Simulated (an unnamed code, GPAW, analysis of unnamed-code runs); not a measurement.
## Preparing Al2ZnS4 as a host crystal

Aim: the runs on the perfect crystal Al2ZnS4 that a defect calculation needs first.

Method: plane-wave PAW DFT, PBEsol; single point of the defect-free supercell, in the first sound run; inputs show where later runs differ, in the unnamed code.

## 1. Starting point

The cell holds 56 atoms: 16 Al, 8 Zn and 32 S. Cell: a = 9.974 Å, b = 9.974 Å, c = 9.974 Å, α = 90.0°, β = 90.0°, γ = 90.0°.

## 2. Defect free supercell on its symmetric sites

This cell, the one that will hold the defects, is built from the relaxed host. It is run at the k-points of the defect runs; forces that show here come from the change of settings, chiefly the coarser sampling.

The input, pristine.point/input.yaml:

```yaml
crystal:
  lattice:
    - [9.974044805, 0.0, 0.0]
    - [0.0, 9.974044805, 0.0]
    - [0.0, 0.0, 9.974044805]
  atoms:
    - { symbol: Al, position: [0.375, 0.375, 0.625] }
    - { symbol: Al, position: [0.375, 0.875, 0.125] }
    - { symbol: Al, position: [0.875, 0.375, 0.125] }
    - { symbol: Al, position: [0.875, 0.875, 0.625] }
    - { symbol: Al, position: [0.375, 0.125, 0.875] }
    - { symbol: Al, position: [0.375, 0.625, 0.375] }
    - { symbol: Al, position: [0.875, 0.125, 0.375] }
    - { symbol: Al, position: [0.875, 0.625, 0.875] }
    - { symbol: Al, position: [0.125, 0.125, 0.625] }
    - { symbol: Al, position: [0.125, 0.625, 0.125] }
    - { symbol: Al, position: [0.625, 0.125, 0.125] }
    - { symbol: Al, position: [0.625, 0.625, 0.625] }
    - { symbol: Al, position: [0.125, 0.375, 0.875] }
    - { symbol: Al, position: [0.125, 0.875, 0.375] }
    - { symbol: Al, position: [0.625, 0.375, 0.375] }
    - { symbol: Al, position: [0.625, 0.875, 0.875] }
    - { symbol: Zn, position: [0.25, 0.25, 0.25] }
    - { symbol: Zn, position: [0.25, 0.75, 0.75] }
    - { symbol: Zn, position: [0.75, 0.25, 0.75] }
    - { symbol: Zn, position: [0.75, 0.75, 0.25] }
    - { symbol: Zn, position: [0.0, 0.0, 0.0] }
    - { symbol: Zn, position: [0.0, 0.5, 0.5] }
    - { symbol: Zn, position: [0.5, 0.0, 0.5] }
    - { symbol: Zn, position: [0.5, 0.5, 0.0] }
    - { symbol: S, position: [0.3840668707, 0.1159331293, 0.1159331293] }
    - { symbol: S, position: [0.3840668707, 0.6159331293, 0.6159331293] }
    - { symbol: S, position: [0.8840668707, 0.1159331293, 0.6159331293] }
    - { symbol: S, position: [0.8840668707, 0.6159331293, 0.1159331293] }
    - { symbol: S, position: [0.3659331293, 0.3659331293, 0.8659331293] }
    - { symbol: S, position: [0.3659331293, 0.8659331293, 0.3659331293] }
    - { symbol: S, position: [0.8659331293, 0.3659331293, 0.3659331293] }
    - { symbol: S, position: [0.8659331293, 0.8659331293, 0.8659331293] }
    - { symbol: S, position: [0.3840668707, 0.3840668707, 0.3840668707] }
    - { symbol: S, position: [0.3840668707, 0.8840668707, 0.8840668707] }
    - { symbol: S, position: [0.8840668707, 0.3840668707, 0.8840668707] }
    - { symbol: S, position: [0.8840668707, 0.8840668707, 0.3840668707] }
    - { symbol: S, position: [0.3659331293, 0.1340668707, 0.6340668707] }
    - { symbol: S, position: [0.3659331293, 0.6340668707, 0.1340668707] }
    - { symbol: S, position: [0.8659331293, 0.1340668707, 0.1340668707] }
    - { symbol: S, position: [0.8659331293, 0.6340668707, 0.6340668707] }
    - { symbol: S, position: [0.1340668707, 0.3659331293, 0.6340668707] }
    - { symbol: S, position: [0.1340668707, 0.8659331293, 0.1340668707] }
    - { symbol: S, position: [0.6340668707, 0.3659331293, 0.1340668707] }
    - { symbol: S, position: [0.6340668707, 0.8659331293, 0.6340668707] }
    - { symbol: S, position: [0.1340668707, 0.1340668707, 0.8659331293] }
    - { symbol: S, position: [0.1340668707, 0.6340668707, 0.3659331293] }
    - { symbol: S, position: [0.6340668707, 0.1340668707, 0.3659331293] }
    - { symbol: S, position: [0.6340668707, 0.6340668707, 0.8659331293] }
    - { symbol: S, position: [0.1159331293, 0.3840668707, 0.1159331293] }
    - { symbol: S, position: [0.1159331293, 0.8840668707, 0.6159331293] }
    - { symbol: S, position: [0.6159331293, 0.3840668707, 0.6159331293] }
    - { symbol: S, position: [0.6159331293, 0.8840668707, 0.1159331293] }
    - { symbol: S, position: [0.1159331293, 0.1159331293, 0.3840668707] }
    - { symbol: S, position: [0.1159331293, 0.6159331293, 0.8840668707] }
    - { symbol: S, position: [0.6159331293, 0.1159331293, 0.8840668707] }
    - { symbol: S, position: [0.6159331293, 0.6159331293, 0.3840668707] }
basis:
  ecutwfc: 420
  xc_grid: 2
hamiltonian:
  xc: pbesol
kpoints:
  mp_grid: { grid: [1, 1, 1], shift: [0.25, 0.25, 0.25] }
scf:
  occupations: { method: fermi_dirac, width: 0.01 }
  max_iter: 80
output:
  forces: true
```

Command:

```sh
$ dft run input.yaml --threads 8 --pin off --max-ram 14131MiB --backend cpu --events-out ev --progress --plain --runs-dir out
```

Numbers of over 12 decimals in the logs are rounded to 6 here.

Output:

```text
Engine: dft, aarch64-unknown-linux-gnu
Pseudopotentials: kind: paw
Pseudopotential: Al, paw, valence charge 3, recommended cutoff 420 eV (normal), Al.paw
Pseudopotential: Zn, paw, valence charge 12, recommended cutoff 420 eV (normal), Zn.paw
Pseudopotential: S, paw, valence charge 6, recommended cutoff 420 eV (normal), S.paw
Functional definition: PBEsol
  exchange = pbesol_x
  correlation = pbesol_c
Crystal: 56 atoms, lattice volume = 992.234 Å³
Basis set: ecut = 420 eV, 19381 PW (Γ), exchange–correlation on 144×144×144 points (8 copies of the dense FFT grid, shifted against one another)
Bands: 224, of which v1, the nominal top of the filled ones, is band 168 counted from 1 (167 counted from 0)
Symmetry: 48 space group operations
k-points: 1
Non-local potential: Al, projectors of the file, l = 0: 2, l = 1: 2, l = 2: 1
Non-local potential: Zn, projectors of the file, l = 0: 2, l = 1: 2, l = 2: 3, l = 3: 1
Non-local potential: S, projectors of the file, l = 0: 2, l = 1: 2, l = 2: 2
PAW form: soft (Blöchl's): semilocal exchange-correlation on the pseudo side does not see the compensation charge
PAW frozen core: Al, regenerated for the run's functional, and the local potential with it (the file was generated under x = pbe(κ = 0.804, μ = 0.219515), c = pbe(β = 0.066725))
PAW frozen core: Zn, regenerated for the run's functional, and the local potential with it (the file was generated under x = pbe(κ = 0.804, μ = 0.219515), c = pbe(β = 0.066725))
PAW frozen core: S, regenerated for the run's functional, and the local potential with it (the file was generated under x = pbe(κ = 0.804, μ = 0.219515), c = pbe(β = 0.066725))
PAW one-centre angular grid: Al, 110 points (default); XC on 64 Gauss nodes
PAW one-centre angular grid: Zn, 590 points (default); XC on 64 Gauss nodes
PAW one-centre angular grid: S, 110 points (default); XC on 64 Gauss nodes
Initial density: superposition of atomic densities (neutral atoms: chi_scale 0, normalization atom), corrected by the library's trained network
Initial wavefunctions: pseudopotential atomic-orbital guess
Functional: x = pbesol(κ = 0.804, μ = 0.123457), c = pbesol(β = 0.046)
SCF iter   1: F=—  HF=-63016.583731 eV  |F-HF|=—  |Δ(HF+E_count)|=         —  Δρ=5.08e-3  dr2=3.04e-1  ethr=1.77e-3  ⟨swp⟩=7.0  Hψ=1054  notcnv=0  defer=27
preconditioner: auto → Resta (q_TF=auto, 2.278 Å⁻¹)  ε∞=5.2  [insulator: Δε(μ)=2.716 eV  Ē_g=10.560 eV  σ=0.010 eV  W_gap=1.00  n_scr=202 (ndim 8)  ℏωp=21.6 eV  f_vac=0.000  D(μ)=0.00/eV (n_scr^D=0)  ε∞_Penn≈5.2]
SCF iter   2: F=—  HF=-63016.502996 eV  |F-HF|=—  |Δ(HF+E_count)|=   8.07e-2  Δρ=2.12e-3  dr2=6.22e-2  ethr=9.05e-5  ⟨swp⟩=3.0  Hψ=430  notcnv=0  defer=51
SCF iter   3: F=—  HF=-63016.495932 eV  |F-HF|=—  |Δ(HF+E_count)|=   7.06e-3  Δρ=1.40e-3  dr2=1.23e-2  ethr=1.85e-5  ⟨swp⟩=3.0  Hψ=350  notcnv=0  defer=21
automatic band count: iteration 3 solves 194 bands in place of 224: the levels show a gap, and the empty bands left out lie too high to hold charge; the band table lists the bands solved (type scf.n_extra_bands for more)
SCF iter   4: F=—  HF=-63016.490637 eV  |F-HF|=—  |Δ(HF+E_count)|=   5.29e-3  Δρ=3.67e-4  dr2=1.35e-3  ethr=3.67e-6  ⟨swp⟩=2.0  Hψ=314  notcnv=0  defer=21
SCF iter   5: F=—  HF=-63016.490915 eV  |F-HF|=—  |Δ(HF+E_count)|=   2.78e-4  Δρ=7.40e-5  dr2=6.13e-5  ethr=4.01e-7  ⟨swp⟩=3.0  Hψ=415  notcnv=0  defer=21
SCF iter   6: F=—  HF=-63016.492315 eV  |F-HF|=—  |Δ(HF+E_count)|=   1.40e-3  Δρ=2.47e-5  dr2=9.71e-6  ethr=1.82e-8  ⟨swp⟩=2.0  Hψ=333  notcnv=0  defer=21
SCF iter   7: F=-63016.492320 eV  HF=-63016.492319 eV  |F-HF|=4.47e-7  |Δ(HF+E_count)|=   4.61e-6  Δρ=5.54e-6  dr2=3.75e-7  ethr=2.95e-10  ⟨swp⟩=3.0  Hψ=692  notcnv=0
SCF 1 converged in 7 iterations: F = -63016.492320 eV  dr2 = 3.75e-7
  greatest PAW one-centre occupation: 0.983 electrons in one spin orbital (limit 2), on the Zn atom at site 23 (counted from 0), in its partial waves of l = 2
SCF converged after 7 iterations
Free energy (F): -63016.492320 eV
Harris-Foulkes:  -63016.492319 eV  (|F-HF|=4.47e-7)
Internal energy: -63016.492320 eV  (E = F + TS)
E sigma→0 (E₀):  -63016.492320 eV
Fermi energy:    7.513258 eV
--- Per-component energies (eV) ---
  E_band       = 305.462431
  E_kinetic    = 4908.583949
  E_local      = -20243.101879  (includes V_loc(G=0)·N_el)
  E_nonlocal   = 5982.816790
  E_hartree    = 8383.553764
  E_xc         = -4824.864624
  E_vxc        = -3727.845950  (∫ρ·V_xc dr)
  E_paw        = -40293.637885  (= ΣΔE_a)
  E_vpaw       = -3382.109405  (= ΣTr[D̂ρ^β])
  E_aug_tail   = -0.002878  (compensation charges beyond the density's cutoff)
  E_ewald      = -16938.506998
  E_core_change = 8.667441  (= ΣΔE_core)
  E_smearing   = -0.000000  (= −TS)
  E_closure    = -0.000000  (closes the sum)
  Σ components = -63016.492320   (vs F -63016.492320, Δ=0.00e0)
--- Forces (eV/Å), atoms counted from 1 ---
  atom   1  Al     0.00000000    -0.00000000     0.00000000
  atom   2  Al     0.00000000     0.00000000     0.00000000
  atom   3  Al     0.00000000     0.00000000     0.00000000
  atom   4  Al     0.00000000    -0.00000000     0.00000000
  atom   5  Al     0.00000000    -0.00000000     0.00000000
  atom   6  Al    -0.00000000    -0.00000000     0.00000000
  atom   7  Al     0.00000000    -0.00000000    -0.00000000
  atom   8  Al     0.00000000    -0.00000000    -0.00000000
  atom   9  Al    -0.00000000    -0.00000000    -0.00000000
  atom  10  Al    -0.00000000     0.00000000    -0.00000000
  atom  11  Al    -0.00000000    -0.00000000    -0.00000000
  atom  12  Al    -0.00000000    -0.00000000    -0.00000000
  atom  13  Al     0.00000000     0.00000000     0.00000000
  atom  14  Al     0.00000000     0.00000000     0.00000000
  atom  15  Al     0.00000000     0.00000000     0.00000000
  atom  16  Al     0.00000000     0.00000000     0.00000000
  atom  17  Zn     0.02717291     0.02717291     0.02717291
  atom  18  Zn     0.02717291     0.02717291     0.02717291
  atom  19  Zn     0.02717291     0.02717291     0.02717291
  atom  20  Zn     0.02717291     0.02717291     0.02717291
  atom  21  Zn    -0.02717291    -0.02717291    -0.02717291
  atom  22  Zn    -0.02717291    -0.02717291    -0.02717291
  atom  23  Zn    -0.02717291    -0.02717291    -0.02717291
  atom  24  Zn    -0.02717291    -0.02717291    -0.02717291
  atom  25  S     -0.02419799    -0.00983962    -0.00983962
  atom  26  S     -0.02419799    -0.00983962    -0.00983962
  atom  27  S     -0.02419799    -0.00983962    -0.00983962
  atom  28  S     -0.02419799    -0.00983962    -0.00983962
  atom  29  S     -0.00982187    -0.00982187    -0.00982187
  atom  30  S     -0.00982187    -0.00982187    -0.00982187
  atom  31  S     -0.00982187    -0.00982187    -0.00982187
  atom  32  S     -0.00982187    -0.00982187    -0.00982187
  atom  33  S      0.00982187     0.00982187     0.00982187
  atom  34  S      0.00982187     0.00982187     0.00982187
  atom  35  S      0.00982187     0.00982187     0.00982187
  atom  36  S      0.00982187     0.00982187     0.00982187
  atom  37  S      0.02419799     0.00983962     0.00983962
  atom  38  S      0.02419799     0.00983962     0.00983962
  atom  39  S      0.02419799     0.00983962     0.00983962
  atom  40  S      0.02419799     0.00983962     0.00983962
  atom  41  S      0.00983962     0.02419799     0.00983962
  atom  42  S      0.00983962     0.02419799     0.00983962
  atom  43  S      0.00983962     0.02419799     0.00983962
  atom  44  S      0.00983962     0.02419799     0.00983962
  atom  45  S      0.00983962     0.00983962     0.02419799
  atom  46  S      0.00983962     0.00983962     0.02419799
  atom  47  S      0.00983962     0.00983962     0.02419799
  atom  48  S      0.00983962     0.00983962     0.02419799
  atom  49  S     -0.00983962    -0.02419799    -0.00983962
  atom  50  S     -0.00983962    -0.02419799    -0.00983962
  atom  51  S     -0.00983962    -0.02419799    -0.00983962
  atom  52  S     -0.00983962    -0.02419799    -0.00983962
  atom  53  S     -0.00983962    -0.00983962    -0.02419799
  atom  54  S     -0.00983962    -0.00983962    -0.02419799
  atom  55  S     -0.00983962    -0.00983962    -0.02419799
  atom  56  S     -0.00983962    -0.00983962    -0.02419799
  max |Σ_I F_I| component: 9.37e-17 eV/Å
```

Elapsed: 5.5 s, on 8 threads of Arm Neoverse N1, shared host; peak memory 1.6 GiB.

Reading the cycles: dr2 is the Hartree energy of the density residual (eV), the measure of convergence; HF is the Harris–Foulkes estimate of the energy, which meets the free energy F at convergence.

(Part 1 of 2 ends here.)

[Logs are printed without paths, hosts, clocks, repeated set-up lines and the standing remarks that a program may print on its own settings, such as how far it seeks lower states.]

[Hosts, paths, dates, database ids (printed as entryN), source tags and the programs' standing remarks are cut or masked in the printed files.]

[Runs of the host that timed out are not shown.]

[For some hosts the program warned that the k-mesh of the response run may be too coarse for force constants and the static dielectric constant; such warnings are not always shown.]
